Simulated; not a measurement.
**BaZn (Pm-3m): relaxation for a chemical potential**

A reference phase for chemical potentials: BaZn (Pm-3m).

Method: plane-wave PAW DFT, PBEsol; relaxation of a reference phase for chemical potentials; PAW set soft_1.

## 1. Starting point

Symmetry: Pm-3m, No. 221, cubic system. Conventional cell: a = 4.079 Å, b = 4.079 Å, c = 4.079 Å, α = 90.00°, β = 90.00°, γ = 90.00°. Nearest to Ba lie 8 Zn at 3.53 Å. Zn has 8 Ba at 3.53 Å nearest. Farther neighbours are not listed.

## 2. Reference phase

Lattice and positions are set free, within the symmetry that the program keeps.

File pbesol/input.yaml:

```yaml
crystal:
  lattice:
    - [4.0785133, 0.0, 0.0]
    - [0.0, 4.0785133, 0.0]
    - [0.0, 0.0, 4.0785133]
  atoms:
    - { symbol: Ba, position: [0.0, 0.0, 0.0] }
    - { symbol: Zn, position: [0.5, 0.5, 0.5] }
basis:
  ecutwfc: 420
  xc_grid: 2
hamiltonian:
  xc: pbesol
  pseudopotentials: { kind: paw, paw: { folder: soft_1 }, xc_functional: pbe }
kpoints:
  mp_grid: { grid: [10, 10, 10] }
scf:
  occupations: { method: fermi_dirac, width: 0.05 }
  max_iter: 150
output:
  forces: true
  stress: true
relax:
  f_tol: 0.01
  max_steps: 60
  cell: {}
checkpoint:
  write: "../pbesol.run"
  compress: false
  write_wavefunctions: false
  write_every: 100000
```

Started as:

```sh
> dft run input.yaml --threads 4 --pin off --max-ram 15073MiB --backend cpu --events-out ev --progress --plain --runs-dir out
```

Numbers of over 12 decimals in the logs are rounded to 6 here.

Log:

```text
[... repeated set-up lines and file paths are left out, and long positions are rounded to six places ...]
Engine: dft, aarch64-unknown-linux-gnu
Pseudopotentials: kind: paw
Pseudopotential: Ba, paw, valence charge 10, recommended cutoff 420 eV (normal), soft_1/Ba.paw
Pseudopotential: Zn, paw, valence charge 12, recommended cutoff 420 eV (normal), soft_1/Zn.paw
Functional definition: PBEsol
  exchange = pbesol_x
  correlation = pbesol_c
Crystal: 2 atoms, lattice volume = 67.843 Å³
Basis set: ecut = 420 eV, 1357 PW (Γ), exchange–correlation on 60×60×60 points (8 copies of the dense FFT grid, shifted against one another)
Bands: 15, of which v1, the nominal top of the filled ones, is band 11 counted from 1 (10 counted from 0)
Symmetry: 48 space group operations
Space group: Pm-3m (ITA 221), of the structure as read, at distance tolerance 4.1e-5 Å
k-points: 56 of 1000
Non-local potential: Ba, projectors of the file, l = 0: 3, l = 1: 2, l = 2: 2, l = 3: 2
Non-local potential: Zn, projectors of the file, l = 0: 2, l = 1: 2, l = 2: 3, l = 3: 1
PAW form: soft (Blöchl's): semilocal exchange-correlation on the pseudo side does not see the compensation charge
PAW frozen core: Ba, regenerated for the run's functional, and the local potential with it (the file was generated under x = pbe(κ = 0.804, μ = 0.219515), c = pbe(β = 0.066725))
PAW frozen core: Zn, regenerated for the run's functional, and the local potential with it (the file was generated under x = pbe(κ = 0.804, μ = 0.219515), c = pbe(β = 0.066725))
PAW one-centre angular grid: Ba, 194 points (default); XC on 64 Gauss nodes
PAW one-centre angular grid: Zn, 590 points (default); XC on 64 Gauss nodes
Initial density: superposition of atomic densities (chi_scale 0.1, normalization cell, long waves kept (reshape's long-wave potential 0.00 eV rms))
Initial wavefunctions: pseudopotential atomic-orbital guess
Functional: x = pbesol(κ = 0.804, μ = 0.123457), c = pbesol(β = 0.046)
SCF iter   1: F=—  HF=-9145.298112 eV  |F-HF|=—  |Δ(HF+E_count)|=         —  Δρ=9.42e-2  dr2=5.64e0  ethr=3.10e-3  ⟨swp⟩=8.2  Hψ=6084  notcnv=0
preconditioner: auto → Kerker (q_TF=auto, 2.261 Å⁻¹)  [metal: Δε(μ)=0.042 eV  Ē_g=8.230 eV  σ=0.050 eV  W_gap=0.20  n_scr=18 (ndim 8)  ℏωp=20.2 eV  f_vac=0.000  D(μ)=1.72/eV (n_scr^D=6)]
SCF iter   2: F=—  HF=-9144.316957 eV  |F-HF|=—  |Δ(HF+E_count)|=   9.81e-1  Δρ=4.08e-2  dr2=5.42e-1  ethr=3.10e-3  ⟨swp⟩=3.1  Hψ=2508  notcnv=0
SCF iter   3: F=—  HF=-9144.005061 eV  |F-HF|=—  |Δ(HF+E_count)|=   3.12e-1  Δρ=1.29e-2  dr2=3.00e-1  ethr=2.47e-3  ⟨swp⟩=2.0  Hψ=1903  notcnv=0
SCF iter   4: F=—  HF=-9143.923867 eV  |F-HF|=—  |Δ(HF+E_count)|=   8.12e-2  Δρ=6.59e-3  dr2=4.21e-2  ethr=1.37e-3  ⟨swp⟩=3.1  Hψ=1970  notcnv=0
SCF iter   5: F=—  HF=-9143.918320 eV  |F-HF|=—  |Δ(HF+E_count)|=   5.55e-3  Δρ=2.68e-3  dr2=3.03e-3  ethr=1.92e-4  ⟨swp⟩=3.1  Hψ=1726  notcnv=0
SCF iter   6: F=—  HF=-9143.917564 eV  |F-HF|=—  |Δ(HF+E_count)|=   7.56e-4  Δρ=5.50e-4  dr2=1.76e-4  ethr=1.38e-5  ⟨swp⟩=2.0  Hψ=1464  notcnv=0
SCF iter   7: F=—  HF=-9143.917542 eV  |F-HF|=—  |Δ(HF+E_count)|=   2.25e-5  Δρ=2.64e-4  dr2=3.61e-5  ethr=8.00e-7  ⟨swp⟩=2.1  Hψ=1034  notcnv=0
SCF iter   8: F=—  HF=-9143.917530 eV  |F-HF|=—  |Δ(HF+E_count)|=   1.20e-5  Δρ=2.97e-5  dr2=3.94e-7  ethr=1.64e-7  ⟨swp⟩=2.0  Hψ=1236  notcnv=0
SCF iter   9: F=-9143.917530 eV  HF=-9143.917530 eV  |F-HF|=4.21e-8  |Δ(HF+E_count)|=   3.82e-8  Δρ=1.05e-5  dr2=4.77e-8  ethr=4.55e-10  ⟨swp⟩=5.0  Hψ=3026  notcnv=0
SCF 1 converged in 9 iterations: F = -9143.917530 eV  dr2 = 4.77e-8
  greatest PAW one-centre occupation: 0.982 electrons in one spin orbital (limit 2), on the Zn atom at site 1 (counted from 0), in its partial waves of l = 2
relax step   1: F+E_penalty+E_count = -9143.91752981 eV  Δ(F+E_penalty+E_count) = +0.000e0 eV  max|allowed force component| = 1.012e-28 eV/Å  Δτ_max = 0.0000 Å  P = -1.385 GPa  Ω = 67.843 Å³  (9 SCF iters, dr2 threshold 1.00e-7 eV, accepted)
[... the SCF cycles and remarks between the steps are left out from here to the last step ...]
relax step   2: F+E_penalty+E_count = -9143.93326596 eV  Δ(F+E_penalty+E_count) = -1.574e-2 eV  max|allowed force component| = 8.415e-30 eV/Å  Δτ_max = 0.0000 Å  P = -0.688 GPa  Ω = 65.500 Å³  energy of the carried Pulay correction = +4.118e-4 eV  (6 SCF iters, dr2 threshold 2.00e-7 eV, accepted)
relax step   3: F+E_penalty+E_count = -9143.93786878 eV  Δ(F+E_penalty+E_count) = -4.603e-3 eV  max|allowed force component| = 4.010e-30 eV/Å  Δτ_max = 0.0000 Å  P = +0.086 GPa  Ω = 63.344 Å³  energy of the carried Pulay correction = +8.093e-4 eV  (6 SCF iters, dr2 threshold 2.00e-7 eV, accepted)
relax step   4: F+E_penalty+E_count = -9143.93788370 eV  Δ(F+E_penalty+E_count) = -1.492e-5 eV  max|allowed force component| = 3.024e-30 eV/Å  Δτ_max = 0.0000 Å  P = -0.004 GPa  Ω = 63.576 Å³  energy of the carried Pulay correction = +7.656e-4 eV  (6 SCF iters, dr2 threshold 1.84e-8 eV, accepted)
Basis set: ecut = 420 eV, 1237 PW (Γ), exchange–correlation on 54×54×54 points (8 copies of the dense FFT grid, shifted against one another)
Initial wavefunctions: pseudopotential atomic-orbital guess (no wavefunctions were taken with the density)
iter 1 solved again at ethr=6.06e-6 eV; its pass at ethr=3.10e-3 eV (dr2=1.33e-3 eV) is discarded
SCF iter   1: F=—  HF=-9143.937128 eV  |F-HF|=—  |Δ(HF+E_count)|=         —  Δρ=1.06e-4  dr2=2.59e-6  ethr=6.06e-6  ⟨swp⟩=2.5  Hψ=7621  notcnv=0
eigensolver tolerance schedule: the retry pair's looser diagonalisation over-reported the residual by 512.84 of it (diagonalisation noise at an unbounded share of the residual, at the tolerance the schedule requests for it); [...]
SCF iter   2: F=—  HF=-9143.937113 eV  |F-HF|=—  |Δ(HF+E_count)|=   1.55e-5  Δρ=1.51e-4  dr2=6.86e-6  ethr=1.18e-8  ⟨swp⟩=2.2  Hψ=1450  notcnv=0
SCF iter   3: F=—  HF=-9143.937113 eV  |F-HF|=—  |Δ(HF+E_count)|=   3.47e-7  Δρ=1.21e-5  dr2=1.95e-8  ethr=1.18e-8  ⟨swp⟩=2.0  Hψ=1182  notcnv=0
SCF iter   4: F=—  HF=-9143.937112 eV  |F-HF|=—  |Δ(HF+E_count)|=   6.38e-7  Δρ=7.45e-6  dr2=7.70e-9  ethr=8.84e-11  ⟨swp⟩=3.0  Hψ=1666  notcnv=0
SCF iter   5: F=—  HF=-9143.937112 eV  |F-HF|=—  |Δ(HF+E_count)|=   5.73e-8  Δρ=2.25e-6  dr2=1.33e-9  ethr=3.50e-11  ⟨swp⟩=2.0  Hψ=1247  notcnv=0
SCF iter   6: F=—  HF=-9143.937112 eV  |F-HF|=—  |Δ(HF+E_count)|=  4.13e-10  Δρ=4.69e-7  dr2=8.90e-11  ethr=6.05e-12  ⟨swp⟩=2.0  Hψ=1175  notcnv=0
SCF iter   7: F=-9143.937112 eV  HF=-9143.937112 eV  |F-HF|=1.82e-12  |Δ(HF+E_count)|=  7.28e-12  Δρ=3.61e-8  dr2=1.16e-12  ethr=1.00e-12  ⟨swp⟩=5.9  Hψ=3641  notcnv=0
SCF 5 converged in 7 iterations: F = -9143.937112 eV  dr2 = 1.16e-12
relax step   5: F+E_penalty+E_count = -9143.93711195 eV  Δ(F+E_penalty+E_count) = +7.717e-4 eV  max|allowed force component| = 1.545e-30 eV/Å  Δτ_max = 0.0000 Å  P = -0.005 GPa  Ω = 63.576 Å³  stress off target by 5.15e-3 GPa  SCF on the basis re-selected at this cell (its energy is not comparable with the rows above)  (7 SCF iters)
basis re-selected at this cell: Δ(F+E_penalty+E_count) = +7.717e-4 eV, ΔP = -0.001 GPa vs the last step (what re-selecting the basis moved, of the pressure what is left beyond the Pulay correction that the steps carried, after the strain that the cell walked [...]
SCF converged after 7 iterations
Free energy (F): -9143.937112 eV
Harris-Foulkes:  -9143.937112 eV  (|F-HF|=1.82e-12)
Internal energy: -9143.923966 eV  (E = F + TS)
E sigma→0 (E₀):  -9143.930539 eV
Entropy (-TS):   -0.013146 eV (-6.573 meV/atom)
Fermi energy:    8.286204 eV
--- Per-component energies (eV) ---
  E_band       = -30.926401
  E_kinetic    = 305.921153
  E_local      = -2439.496908  (includes V_loc(G=0)·N_el)
  E_nonlocal   = 912.536072
  E_hartree    = 913.240537
  E_xc         = -273.031679
  E_vxc        = -177.888164  (∫ρ·V_xc dr)
  E_paw        = -6967.968408  (= ΣΔE_a)
  E_vpaw       = -458.479353  (= ΣTr[D̂ρ^β])
  E_aug_tail   = -0.000266  (compensation charges beyond the density's cutoff)
  E_ewald      = -1596.073260
  E_core_change = 0.948793  (= ΣΔE_core)
  E_smearing   = -0.013146  (= −TS)
  E_closure    = 0.000000  (closes the sum)
  Σ components = -9143.937112   (vs F -9143.937112, Δ=0.00e0)
--- Forces (eV/Å), atoms counted from 1 ---
  atom   1  Ba     0.00000000     0.00000000     0.00000000
  atom   2  Zn    -0.00000000     0.00000000     0.00000000
  max |Σ_I F_I| component: 3.35e-30 eV/Å
--- Stress (GPa, compression-positive) ---
       -0.005147      -0.000000       0.000000
       -0.000000      -0.005147       0.000000
        0.000000       0.000000      -0.005147
  P = ⅓ Tr σ = -0.0051 GPa (-0.051 kbar)
--- Relaxed structure (4 steps of the walk, 4 accepted, 1 SCFs on fresh bases) ---
  F+E_penalty+E_count = -9143.93711195 eV   max|allowed force component| = 1.545e-30 eV/Å   (the final SCF, on the basis selected at the relaxed cell)
  cell:  # Å, volume = 63.5757 Å³
    - [3.991141, 0, 0]
    - [0, 3.991141, 0]
    - [0, 0, 3.991141]
  atoms:
    - { symbol: Ba, position: [0, 0, 0] }
    - { symbol: Zn, position: [0.5, 0.5, 0.5] }
```

It took 4.3 s on 4 threads of Arm Neoverse V2, shared host; peak memory 0.41 GiB.

Step by step:

| step | energy less that of the first step (eV) | largest force component (eV/Å) | pressure (GPa) | volume (Å³) |
| --- | --- | --- | --- | --- |
| 1 | 0.0000 | 0.0000 | -1.39 | 67.84 |
| 2 | -0.0157 | 0.0000 | -0.69 | 65.50 |
| 3 | -0.0203 | 0.0000 | 0.09 | 63.34 |
| 4 | -0.0204 | 0.0000 | 0.00 | 63.58 |
| 5* | -0.0196 | 0.0000 | -0.01 | 63.58 |

Relaxation steps marked * repeat the geometry before them on a plane-wave basis chosen anew for their cell, so energy and pressure can jump there.

The run keeps the 48 symmetry operations that it works with, so distortions that break them were not tested.

| conventional cell, symmetrised | before | after | change |
| --- | --- | --- | --- |
| a (Å) | 4.079 | 3.991 | -2.1 % |
| b (Å) | 4.079 | 3.991 | -2.1 % |
| c (Å) | 4.079 | 3.991 | -2.1 % |
| volume (Å³/atom) | 33.92 | 31.79 | -6.3 % |

The relaxed structure:

```xyz
2
Lattice="3.9911 0.0000 0.0000 0.0000 3.9911 0.0000 0.0000 0.0000 3.9911" Properties=species:S:1:pos:R:3 pbc="T T T"
Ba    0.0000    0.0000    0.0000
Zn    1.9956    1.9956    1.9956
```

Numbers from this step:

| Property | Result |
| --- | --- |
| energy per atom on the program's zero | -4571.9653 eV |

The relaxation ends with a pressure of -0.01 GPa.

## 3. Outcome

| Property | Result |
| --- | --- |
| formation energy from Ba (bcc) and Zn (hcp) | -0.133 eV/atom |
| volume per atom, start and end | 33.92 and 31.79 Å³ |
| cell vectors at the end, lengths | 3.991, 3.991, 3.991 Å |

**Reading.** The cell shrank by 6.3 % in volume. The energy per atom is on the program's own zero and has a meaning only in differences between runs alike.

[Logs are printed without paths, hosts, clocks, repeated set-up lines and the standing remarks that a program may print on its own settings, such as how far it seeks lower states.]

[Elemental Th, Pa, Ac and Ra were run at their measured lattice, without relaxation.]

[Hosts, paths, dates, database ids (printed as entryN), source tags and the programs' standing remarks are cut or masked in the printed files.]
